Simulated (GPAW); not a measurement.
MgO (P6_3mc), treated twice.

```xyz
4
Lattice="3.3078 0.0000 0.0000 -1.6539 2.8646 0.0000 0.0000 0.0000 4.9829" Properties=species:S:1:pos:R:3 pbc="T T T"
Mg    0.0000    1.9098    0.0108
Mg    1.6539    0.9549    2.5022
O     0.0000    1.9098    2.0053
O     1.6539    0.9549    4.4968
```

The cell and positions are those that the Materials Project relaxed with its own functionals (PBE, PBE+U or r2SCAN), kept fixed. This is not the form that MgO usually takes at ambient conditions.

The first (GPAW, G0W0 on LDA, PAW, 3×3×4 mesh, 73 bands, screening to 78 eV, Godby-Needs plasmon pole) moved the gap on the mesh from 3.37 eV to 5.34 eV.

What gap does the second give (GPAW, G0W0 on LDA, extrapolated in the cutoff, PAW, 3×3×4 mesh, screening to 130 eV, Godby-Needs plasmon pole)?

5.78 eV, that is +0.45 eV from the first. 

These stock PAW sets were not made for GW.

In the G0W0, extrapolated in the cutoff run levels were corrected at 1 k point alone, so a gap called «on the mesh» is the least over those, and an edge elsewhere would be missed.

Wall times in the study that this comes from, which may hold more runs than are used here (GPAW, LDA, MgO, 4 atoms, cutoff 600 eV), all on 4 MPI ranks of Arm Neoverse V1, shared host:

| run | k-mesh | bands | screening cutoff | frequencies | wall time |
| --- | --- | --- | --- | --- | --- |
| SCF | 9×9×6 | – | – | – | 12 s |
| states at fixed density | 3×3×4 | 168 | – | – | 17 s |
| G0W0 | 3×3×4 | 73 | 78 eV | plasmon pole | 14 s |
| G0W0 | 3×3×4 | – | 130 eV | plasmon pole | 47 s |

Each time is that of one step. Some steps read the files of earlier runs, which need not all be listed here.

[Paths, hosts, dates, memory and timing lines, banners, echoed tables and standing remarks are left out of the program output.]

[Logs are printed without paths, hosts, clocks, repeated set-up lines and the standing remarks that a program may print on its own settings, such as how far it seeks lower states.]

[Runs of the session that timed out or met a known fault of the program may be left out.]

[Hosts, paths, dates, database ids (printed as entryN), source tags and the programs' standing remarks are cut or masked in the printed files.]
